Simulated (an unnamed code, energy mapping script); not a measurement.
# CrP2S7 monolayer: energy mapping under PBE+U (2.8 eV)

Wanted: the magnetic order of CrP2S7 monolayer, its couplings and an estimate of its ordering temperature, by PBE+U (2.8 eV).

Program: the unnamed code. Level of theory: PBE with U = 2.8 eV on Cr d, ortho-atomic projectors, SCF threshold 1e-05 eV, k-point spacing 0.4 1/Å; plane waves, U on orthogonalised atomic orbitals unless named otherwise, collinear spin, no spin–orbit coupling. Results are calculated unless marked as measured.

## 1. Set-up

The cell holds 10 atoms: 1 Cr, 7 S and 2 P. Cell: a = 6.393 Å, b = 6.393 Å, c = 18.520 Å, α = 90.0°, β = 90.0°, γ = 95.7°. It derives from CrP2S7. one layer cut from the bulk crystal, unrelaxed, 15 A of vacuum. Vacuum lies along c.

The cell comes from a database of computed structures, and need not be the one that the compound takes in experiment.

A Hubbard U penalises fractional filling of the shell. It raises the cost of virtual hops to the neighbours, so couplings that rest on such hops usually weaken. Settings are also changed on purpose: SCF threshold 1e-05 eV, k-point spacing 0.4 1/Å.

## 2. A run to fix the orbital filling

A corrected shell can settle in several orbital fillings. One parallel run, with an occupation width a fifth wider than the orders use, therefore is to supply the occupation matrices. All orders start from them.

input.yaml reads:

```yaml
crystal:
  lattice:
    - [6.392835054, 5.0e-09, 0.0]
    - [-0.640413, 6.360676946, 0.0]
    - [0.0, 0.0, 18.519958]
  atoms:
    - { symbol: Cr, position: [0.506891, 0.493109, 0.5], spin: 3.0 }
    - { symbol: S, position: [0.505147, 0.164364, 0.559537] }
    - { symbol: S, position: [0.209527, 0.547989, 0.576631] }
    - { symbol: S, position: [0.343746, 0.289627, 0.404969] }
    - { symbol: S, position: [0.710373, 0.656254, 0.595031] }
    - { symbol: S, position: [0.452011, 0.790473, 0.423369] }
    - { symbol: S, position: [0.835636, 0.494853, 0.440463] }
    - { symbol: P, position: [0.962503, 0.660889, 0.52683] }
    - { symbol: S, position: [0.015556, 0.984444, 0.5] }
    - { symbol: P, position: [0.339111, 0.037497, 0.47317] }
magnetization:
  spin_polarized: true
kpoints:
  mp_grid: { grid: [3, 3, 1] }
hamiltonian:
  xc: pbe
  hubbard:
    sites: [{ species: Cr, l: d, u_eff: 2.8 }]
    projectors: ortho-atomic
scf:
  occupations: { method: fermi_dirac, width: 0.06 }
  convergence: { dr2_threshold: 1.0e-05 }
output:
  eigenvalues: true
```

Launch:

```
dft run input.yaml --threads 4 --pin off --max-ram 8192MiB --backend cpu --events-out ev --progress --plain --runs-dir out
```

Numbers of over 12 decimals in the logs are rounded to 6 here.

Log:

```text
Engine: dft, aarch64-unknown-linux-gnu
Pseudopotentials: kind: paw
Pseudopotential: Cr, paw, valence charge 14, recommended cutoff 420 eV (normal), Cr.paw
Pseudopotential: S, paw, valence charge 6, recommended cutoff 420 eV (normal), S.paw
Pseudopotential: P, paw, valence charge 5, recommended cutoff 420 eV (normal), P.paw
Functional definition: PBE
  parameter kappa = 0.804
  parameter beta = 0.066725
  exchange = pbe_x(kappa = kappa, mu = beta*pi^2/3)
  correlation = pbe_c(beta = beta)
Crystal: 10 atoms, lattice volume = 753.073 Å³
Basis set: ecut = 420 eV, 14729 PW (Γ)
Bands: 45, of which v1, the nominal top of the filled ones, is band 33 counted from 1 (32 counted from 0)
Symmetry: 2 space group operations
Space group: C2 (ITA 5), of the structure as read, at distance tolerance 9.1e-5 Å
Magnetic group: BNS 5.13 (UNI 20), of the structure as read, at distance tolerance 9.1e-5 Å
k-points: 4 of 9 (time reversal used)
Non-local potential: Cr, projectors of the file, l = 0: 3, l = 1: 2, l = 2: 3, l = 3: 1
Non-local potential: S, projectors of the file, l = 0: 2, l = 1: 2, l = 2: 2
Non-local potential: P, projectors of the file, l = 0: 2, l = 1: 2, l = 2: 2
PAW form: soft (Blöchl's): semilocal exchange-correlation on the pseudo side does not see the compensation charge
PAW one-centre angular grid: Cr, 590 points (default); XC on 64 Gauss nodes
PAW one-centre angular grid: S, 110 points (default); XC on 64 Gauss nodes
PAW one-centre angular grid: P, 110 points (default); XC on 64 Gauss nodes
Initial density: superposition of atomic densities (neutral atoms: chi_scale 0, normalization atom)
Starting moments: Σ|m| = 3 μB on 1 of 10 sites
Initial wavefunctions: pseudopotential atomic-orbital guess
Functional: x = pbe(κ = 0.804, μ = 0.219515), c = pbe(β = 0.066725)
SCF iter   1: F=—  HF=-11207.763539 eV  |F-HF|=—  |Δ(HF+E_count)|=         —  Δρ=4.05e-2 (↑4.05e-2 ↓1.66e-2)  dr2=2.80e1  dr2_m=1.71e0  M=2.000 μB ∫|m|=2.600 μB  β_m=0.30  ethr=3.10e-3  ⟨swp⟩=10.9  Hψ=1992  notcnv=0
preconditioner: auto → none  [metal: Δε(μ)=0.105 eV  Ē_g=9.895 eV  σ=0.060 eV  W_gap=0.36  n_scr=74 (ndim 8)  ℏωp=10.3 eV  f_vac=0.654  D(μ)=4.76/eV (n_scr^D=18)  sad-step TF]
SCF iter   2: F=—  HF=-11204.738303 eV  |F-HF|=—  |Δ(HF+E_count)|=    3.03e0  Δρ=1.82e-2 (↑1.82e-2 ↓1.07e-2)  dr2=6.20e0  dr2_m=3.24e-1  M=2.260 μB ∫|m|=4.108 μB  β_m=1.00  ethr=3.10e-3  ⟨swp⟩=3.6  Hψ=905  notcnv=0  defer=25
SCF iter   3: F=—  HF=-11204.426238 eV  |F-HF|=—  |Δ(HF+E_count)|=   3.12e-1  Δρ=1.30e-2 (↑1.30e-2 ↓5.92e-3)  dr2=2.83e0  dr2_m=1.97e-1  M=2.000 μB ∫|m|=3.731 μB  β_m=0.30  ethr=3.10e-3  ⟨swp⟩=3.5  Hψ=870  notcnv=0  defer=30
[...]
SCF iter  11: F=—  HF=-11204.356786 eV  |F-HF|=—  |Δ(HF+E_count)|=   5.09e-4  Δρ=2.65e-4 (↑2.65e-4 ↓7.28e-5)  dr2=7.38e-4  dr2_m=1.75e-4  M=2.007 μB ∫|m|=4.221 μB  β_m=0.56  ethr=1.81e-6  ⟨swp⟩=2.8  Hψ=584  notcnv=0  defer=37
SCF iter  12: F=—  HF=-11204.356994 eV  |F-HF|=—  |Δ(HF+E_count)|=   2.09e-4  Δρ=1.61e-4 (↑1.61e-4 ↓4.70e-5)  dr2=3.17e-4  dr2_m=6.06e-5  M=2.007 μB ∫|m|=4.211 μB  β_m=0.51  ethr=1.12e-6  ⟨swp⟩=2.2  Hψ=509  notcnv=0  defer=37
SCF iter  13: F=—  HF=-11204.356987 eV  |F-HF|=—  |Δ(HF+E_count)|=   7.10e-6  Δρ=9.14e-5 (↑9.14e-5 ↓3.40e-5)  dr2=5.51e-5  dr2_m=2.44e-5  M=2.007 μB ∫|m|=4.207 μB  β_m=0.51  ethr=4.81e-7  ⟨swp⟩=2.2  Hψ=507  notcnv=0  defer=37
SCF iter  14: F=—  HF=-11204.356989 eV  |F-HF|=—  |Δ(HF+E_count)|=   2.08e-6  Δρ=4.44e-5 (↑4.44e-5 ↓1.47e-5)  dr2=1.11e-5  dr2_m=5.68e-6  M=2.007 μB ∫|m|=4.203 μB  β_m=0.62  ethr=8.35e-8  ⟨swp⟩=2.1  Hψ=498  notcnv=0  defer=37
SCF iter  15: F=-11204.356989 eV  HF=-11204.356993 eV  |F-HF|=3.78e-6  |Δ(HF+E_count)|=   3.22e-6  Δρ=8.23e-6 (↑8.23e-6 ↓7.68e-6)  dr2=4.37e-6  dr2_m=8.70e-8  M=2.007 μB ∫|m|=4.202 μB  ethr=1.52e-8  ⟨swp⟩=12.9  Hψ=1428  notcnv=0
SCF 1 converged in 15 iterations: F = -11204.356989 eV  dr2 = 4.37e-6
[...]
SCF converged after 15 iterations
Magnetization: 2.0068 μB (34.0034 up, 31.9966 down)
Absolute magnetization: 4.2009 μB (∫|ρ↑−ρ↓|, with the PAW one-centre terms)
Spin contamination: 0.8066 ħ² per cell (⟨S²⟩ above its minimum at these occupations)
Per-site moments (μB) at R_I (Å): [(2.664990, 0.976640), (-0.114187, 0.842390), (-0.079329, 0.834613), (-0.082663, 0.843828), (-0.082663, 0.843828), (-0.079329, 0.834613), (-0.114187, 0.842390), (0.013201, 0.834613), (-0.034455, 0.875025), (0.013201, 0.834613)]
Free energy (F): -11204.356989 eV
Harris-Foulkes:  -11204.356993 eV  (|F-HF|=3.78e-6)
Internal energy: -11204.307557 eV  (E = F + TS)
E sigma→0 (E₀):  -11204.332273 eV
Entropy (-TS):   -0.049432 eV (-4.943 meV/atom)
Fermi energy:    -3.143859 eV
--- Per-component energies (eV) ---
  E_band       = -921.601649
  E_kinetic    = 1232.298721
  E_local      = -21890.152241  (includes V_loc(G=0)·N_el)
  E_nonlocal   = 346.853021
  E_hartree    = 10295.488658
  E_xc         = -940.308747
  E_vxc        = -908.393955  (∫ρ·V_xc dr)
  E_hubbard    = 1.824941  (on-site DFT+U / exact-exchange correction)
  E_vhub       = -3.005424  (the Hubbard potential's part of the band-sum identity)
  E_paw        = -6536.750042  (= ΣΔE_a)
  E_vpaw       = -290.141073  (= ΣTr[D̂ρ^β])
  E_aug_tail   = 0.000395  (compensation charges beyond the density's cutoff)
  E_ewald      = 6286.437737
  E_smearing   = -0.049432  (= −TS)
  E_closure    = -0.000000  (closes the sum)
  Σ components = -11204.356989   (vs F -11204.356989, Δ=0.00e0)
--- Band table (eV; the first three rows and the last of 8) ---
  k-point 0 ↑: bands = [... 29 lower, -3.8179, -3.6968, -3.5996, -3.5686, -3.0823, -3.0435, -0.9440, -0.6806, ... 8 higher]
  k-point 1 ↑: bands = [... 29 lower, -4.0216, -3.7578, -3.6049, -3.4882, -3.2732, -2.9967, -1.2449, -0.6953, ... 8 higher]
  k-point 2 ↑: bands = [... 29 lower, -4.0753, -3.8466, -3.8048, -3.4749, -3.2714, -3.0352, -1.2251, -0.9405, ... 8 higher]
  k-point 3 ↓: bands = [... 29 lower, -3.7962, -3.7736, -3.4705, -0.5235, -0.3543, 0.0744, 0.0982, 0.2949, ... 8 higher]
Occupation matrices written to <dir>
```

The job ended after 13 s (4 threads of Arm Neoverse V1, shared host; peak memory 1.2 GiB).

Residual by cycle:

cycle, log10 residual and a bar from the least value:
```
        1        1.4 ##############################
        2        0.8 ###########################
        4       -0.6 #####################
        5       -1.7 ################
        6       -2.6 ############
        7       -2.3 #############
        9       -2.3 ##############
       10       -2.9 ###########
       11       -3.1 ##########
       12       -3.5 ########
       14       -5.0 ##
       15       -5.4
```

The run finished with changed settings (dr2 = 1e-05 and spacing = 0.4); it serves as a test.

## 3. Run 1 (parallel; cell A, 20 atoms)

Each cell gets its own parallel run on the same mesh, so that most of the mesh error cancels in the differences.

input.yaml reads:

```yaml
crystal:
  lattice:
    - [6.392835054, 5.0e-09, 0.0]
    - [-1.280826, 12.721353892, 0.0]
    - [0.0, 0.0, 18.519958]
  atoms:
    - { symbol: Cr, position: [0.506891, 0.2465545, 0.5], spin: 3.0 }
    - { symbol: Cr, position: [0.506891, 0.7465545, 0.5], spin: 3.0 }
    - { symbol: S, position: [0.505147, 0.082182, 0.559537] }
    - { symbol: S, position: [0.505147, 0.582182, 0.559537] }
    - { symbol: S, position: [0.209527, 0.2739945, 0.576631] }
    - { symbol: S, position: [0.209527, 0.7739945, 0.576631] }
    - { symbol: S, position: [0.343746, 0.1448135, 0.404969] }
    - { symbol: S, position: [0.343746, 0.6448135, 0.404969] }
    - { symbol: S, position: [0.710373, 0.328127, 0.595031] }
    - { symbol: S, position: [0.710373, 0.828127, 0.595031] }
    - { symbol: S, position: [0.452011, 0.3952365, 0.423369] }
    - { symbol: S, position: [0.452011, 0.8952365, 0.423369] }
    - { symbol: S, position: [0.835636, 0.2474265, 0.440463] }
    - { symbol: S, position: [0.835636, 0.7474265, 0.440463] }
    - { symbol: P, position: [0.962503, 0.3304445, 0.52683] }
    - { symbol: P, position: [0.962503, 0.8304445, 0.52683] }
    - { symbol: S, position: [0.015556, 0.492222, 0.5] }
    - { symbol: S, position: [0.015556, 0.992222, 0.5] }
    - { symbol: P, position: [0.339111, 0.0187485, 0.47317] }
    - { symbol: P, position: [0.339111, 0.5187485, 0.47317] }
magnetization:
  spin_polarized: true
kpoints:
  mp_grid: { grid: [3, 2, 1] }
hamiltonian:
  xc: pbe
  hubbard:
    sites:
      - { species: Cr, l: d, u_eff: 2.8 }
      - { site: 0, l: d, u_eff: 2.8, starting_ns: [{ spin: up, occupation_matrix: cr1_major }, { spin: down, occupation_matrix: cr1_minor }] }
      - { site: 1, l: d, u_eff: 2.8, starting_ns: [{ spin: up, occupation_matrix: cr1_major }, { spin: down, occupation_matrix: cr1_minor }] }
    projectors: ortho-atomic
    occupation_matrices:
      cr1_major:
        matrix:
          - [0.928, 0.082, 0.09, 0.005, -0.053]
          - [0.082, 0.686, -0.048, -0.159, 0.067]
          - [0.09, -0.048, 0.676, 0.127, 0.104]
          - [0.005, -0.159, 0.127, 0.728, -0.015]
          - [-0.053, 0.067, 0.104, -0.015, 0.876]
      cr1_minor:
        matrix:
          - [0.091, -0.048, -0.054, -0.003, 0.03]
          - [-0.048, 0.222, 0.038, 0.082, -0.038]
          - [-0.054, 0.038, 0.23, -0.065, -0.058]
          - [-0.003, 0.082, -0.065, 0.191, 0.007]
          - [0.03, -0.038, -0.058, 0.007, 0.124]
scf:
  occupations: { method: fermi_dirac, width: 0.05 }
  convergence: { dr2_threshold: 1.0e-05 }
output:
  eigenvalues: true
```

Log:

```text
[...]
Crystal: 20 atoms, lattice volume = 1506.145 Å³
Basis set: ecut = 420 eV, 29459 PW (Γ)
Bands: 89, of which v1, the nominal top of the filled ones, is band 66 counted from 1 (65 counted from 0)
Symmetry: 2 space group operations
[...]
k-points: 4 of 6 (time reversal used)
[...]
Starting moments: Σ|m| = 6 μB on 2 of 20 sites
[...]
SCF iter   1: F=—  HF=-22416.217274 eV  |F-HF|=—  |Δ(HF+E_count)|=         —  Δρ=4.12e-2 (↑4.12e-2 ↓1.66e-2)  dr2=5.72e1  dr2_m=3.59e0  M=4.000 μB ∫|m|=5.031 μB  β_m=0.30  ethr=3.10e-3  ⟨swp⟩=7.9  Hψ=3545  notcnv=0  defer=27
[...]
SCF iter  15: F=-22408.699460 eV  HF=-22408.699463 eV  |F-HF|=2.87e-6  |Δ(HF+E_count)|=   4.80e-7  Δρ=1.71e-5 (↑1.71e-5 ↓6.65e-6)  dr2=4.03e-6  dr2_m=1.77e-6  M=4.004 μB ∫|m|=8.408 μB  ethr=7.58e-9  ⟨swp⟩=3.6  Hψ=2146  notcnv=0
SCF 1 converged in 15 iterations: F = -22408.699460 eV  dr2 = 4.03e-6
[...]
SCF converged after 15 iterations
Magnetization: 4.0042 μB (68.0021 up, 63.9979 down)
Absolute magnetization: 8.4054 μB (∫|ρ↑−ρ↓|, with the PAW one-centre terms)
[...]
Per-site moments (μB) at R_I (Å): [(2.662897, 0.976640), (2.662897, 0.976640), (-0.115031, 0.842390), (-0.115031, 0.842390), (-0.079893, 0.834613), (-0.079893, 0.834613), (-0.081461, 0.843828), (-0.081461, 0.843828), (-0.081499, 0.843828), (-0.081499, 0.843828), (-0.079882, 0.834613), (-0.079882, 0.834613), (-0.115278, 0.842390), (-0.115278, 0.842390), (0.013256, 0.834613), (0.013256, 0.834613), (-0.034922, 0.875025), (-0.034922, 0.875025), (0.013250, 0.834613), (0.013250, 0.834613)]
Free energy (F): -22408.699460 eV
[...]
Internal energy: -22408.631428 eV  (E = F + TS)
E sigma→0 (E₀):  -22408.665444 eV
Entropy (-TS):   -0.068032 eV (-3.402 meV/atom)
Fermi energy:    -3.143214 eV
[...]
--- Specified on-site occupations, and those of the state reported ---
  electrons in the specified blocks: 9.5040 specified, 9.5073 found
  site 0 (l=d) ↑: largest change of an orbital's occupation 0.0025; electrons 3.8940 specified, 3.8933 found; spectral distance 0.0027
[...]
site 0 (l=d) ↓: largest change of an orbital's occupation 0.0011; electrons 0.8580 specified, 0.8604 found; spectral distance 0.0011
[...]
--- Band table (eV; the first three rows and the last of 8) ---
  k-point 0 ↑: bands = [... 62 lower, -3.6004, -3.5692, -3.5215, -3.4869, -3.3290, -3.0823, -3.0432, -2.9743, ... 19 higher]
  k-point 1 ↑: bands = [... 62 lower, -3.6385, -3.6385, -3.4953, -3.4953, -3.2280, -3.2280, -3.0127, -3.0127, ... 19 higher]
  k-point 2 ↑: bands = [... 62 lower, -3.7576, -3.6052, -3.4879, -3.4567, -3.2731, -3.2671, -3.1044, -2.9970, ... 19 higher]
  k-point 3 ↓: bands = [... 62 lower, -3.5476, -3.4444, -0.5956, -0.5400, -0.3637, -0.1190, 0.0709, 0.0992, ... 19 higher]
Occupation matrices written to <dir>
```

It took 49 s on 4 threads; peak memory 3 GiB; 3.1 min of CPU time.

The run ends ferromagnetic.

## 4. Order 2: compensated +−, cell A of 20 atoms

This order reverses 2 of the 4 neighbours at 6.39 Å, counted for an average magnetic atom.

Changes to input.yaml since step 3:

```diff
@@ -7,3 +7,3 @@
     - { symbol: Cr, position: [0.506891, 0.2465545, 0.5], spin: 3.0 }
-    - { symbol: Cr, position: [0.506891, 0.7465545, 0.5], spin: 3.0 }
+    - { symbol: Cr, position: [0.506891, 0.7465545, 0.5], spin: -3.0 }
     - { symbol: S, position: [0.505147, 0.082182, 0.559537] }
@@ -36,3 +36,3 @@
       - { site: 0, l: d, u_eff: 2.8, starting_ns: [{ spin: up, occupation_matrix: cr1_major }, { spin: down, occupation_matrix: cr1_minor }] }
-      - { site: 1, l: d, u_eff: 2.8, starting_ns: [{ spin: up, occupation_matrix: cr1_major }, { spin: down, occupation_matrix: cr1_minor }] }
+      - { site: 1, l: d, u_eff: 2.8, starting_ns: [{ spin: up, occupation_matrix: cr1_minor }, { spin: down, occupation_matrix: cr1_major }] }
     projectors: ortho-atomic
```

Log:

```text
[...]
Crystal: 20 atoms, lattice volume = 1506.145 Å³
Basis set: ecut = 420 eV, 29459 PW (Γ)
Bands: 89, of which v1, the nominal top of the filled ones, is band 66 counted from 1 (65 counted from 0)
Symmetry: 1 space group operations
[...]
k-points: 4 of 6 (time reversal used)
[...]
Starting moments: Σ|m| = 6 μB on 2 of 20 sites
Starting magnetic order: antiferromagnet; a translation exchanges its spin sublattices: spin-degenerate at every k-point
[...]
SCF iter   1: F=—  HF=-22416.195462 eV  |F-HF|=—  |Δ(HF+E_count)|=         —  Δρ=3.15e-2 (↑3.15e-2 ↓3.15e-2)  dr2=5.76e1  dr2_m=3.63e0  M=0.000 μB ∫|m|=5.001 μB  β_m=0.30  ethr=3.10e-3  ⟨swp⟩=7.8  Hψ=1771  notcnv=0  defer=35
[...]
spin=Collinear: Resta preconditioning applied to the charge; magnetization (m = ρ↑ − ρ↓) channel mixes plain (no charge-response kernel on spin).
SCF iter   2: F=—  HF=-22414.602305 eV  |F-HF|=—  |Δ(HF+E_count)|=    1.59e0  Δρ=2.80e-2 (↑2.80e-2 ↓2.80e-2)  dr2=6.97e1  dr2_m=3.00e-1  M=0.000 μB ∫|m|=6.908 μB  β_m=1.00  ethr=3.10e-3  ⟨swp⟩=5.0  Hψ=878  notcnv=0  defer=68
[...]
SCF iter  14: F=-22408.610455 eV  HF=-22408.610459 eV  |F-HF|=4.60e-6  |Δ(HF+E_count)|=   2.65e-5  Δρ=1.71e-5 (↑1.71e-5 ↓1.71e-5)  dr2=8.93e-6  dr2_m=2.90e-6  M=0.000 μB ∫|m|=7.912 μB  ethr=7.58e-9  ⟨swp⟩=5.0  Hψ=1092  notcnv=0
SCF 1 converged in 14 iterations: F = -22408.610455 eV  dr2 = 8.93e-6
[...]
SCF converged after 14 iterations
Magnetization: 0.0000 μB (66.0000 up, 66.0000 down)
Absolute magnetization: 7.9103 μB (∫|ρ↑−ρ↓|, with the PAW one-centre terms)
[...]
Per-site moments (μB) at R_I (Å): [(2.660687, 0.976640), (-2.660687, 0.976640), (-0.046296, 0.842390), (0.046296, 0.842390), (-0.078140, 0.834613), (0.078140, 0.834613), (-0.067211, 0.843828), (0.067211, 0.843828), (-0.072393, 0.843828), (0.072393, 0.843828), (-0.052570, 0.834613), (0.052570, 0.834613), (-0.109560, 0.842390), (0.109560, 0.842390), (0.012242, 0.834613), (-0.012242, 0.834613), (-0.016556, 0.875025), (0.016556, 0.875025), (0.0028557, 0.834613), (-0.0028557, 0.834613)]
Free energy (F): -22408.610455 eV
[...]
Internal energy: -22408.519733 eV  (E = F + TS)
E sigma→0 (E₀):  -22408.565094 eV
Entropy (-TS):   -0.090722 eV (-4.536 meV/atom)
Fermi energy:    -3.191407 eV
[...]
--- Specified on-site occupations, and those of the state reported ---
  electrons in the specified blocks: 9.5040 specified, 9.5051 found
[...]
--- Band table (eV; the first three rows and the last of 8) ---
  k-point 0 ↑: bands = [... 62 lower, -3.6244, -3.5260, -3.4382, -3.1896, -3.0522, -1.1559, -0.7895, -0.7300, ... 19 higher]
  k-point 1 ↑: bands = [... 62 lower, -3.6111, -3.5283, -3.3415, -3.2947, -3.0685, -1.1391, -0.7496, -0.7204, ... 19 higher]
  k-point 2 ↑: bands = [... 62 lower, -3.5431, -3.5065, -3.3817, -3.3226, -3.1139, -1.2349, -0.9576, -0.5206, ... 19 higher]
  k-point 3 ↓: bands = [... 62 lower, -3.5445, -3.4944, -3.3814, -3.3193, -3.1454, -1.2151, -0.9309, -0.5015, ... 19 higher]
Occupation matrices written to <dir>
```

Elapsed: 27 s, on 4 threads; peak memory 2.8 GiB.

The run ends antiferromagnetic, 50.18 meV a magnetic atom above the parallel order of its cell (energies taken at zero occupation width, not the printed F).

[end of part 1 of 2]

[Logs and program files are shortened in this print: banners, set-up blocks, solver, clock and traceback lines can be left out without a mark of their own.]

[Logs are printed without paths, hosts, clocks, repeated set-up lines and the standing remarks that a program may print on its own settings, such as how far it seeks lower states.]

[Hosts, paths, dates, database ids (printed as entryN), source tags and the programs' standing remarks are cut or masked in the printed files.]

[Where a cell is said to come from a database of computed structures, the database is the Materials Project.]
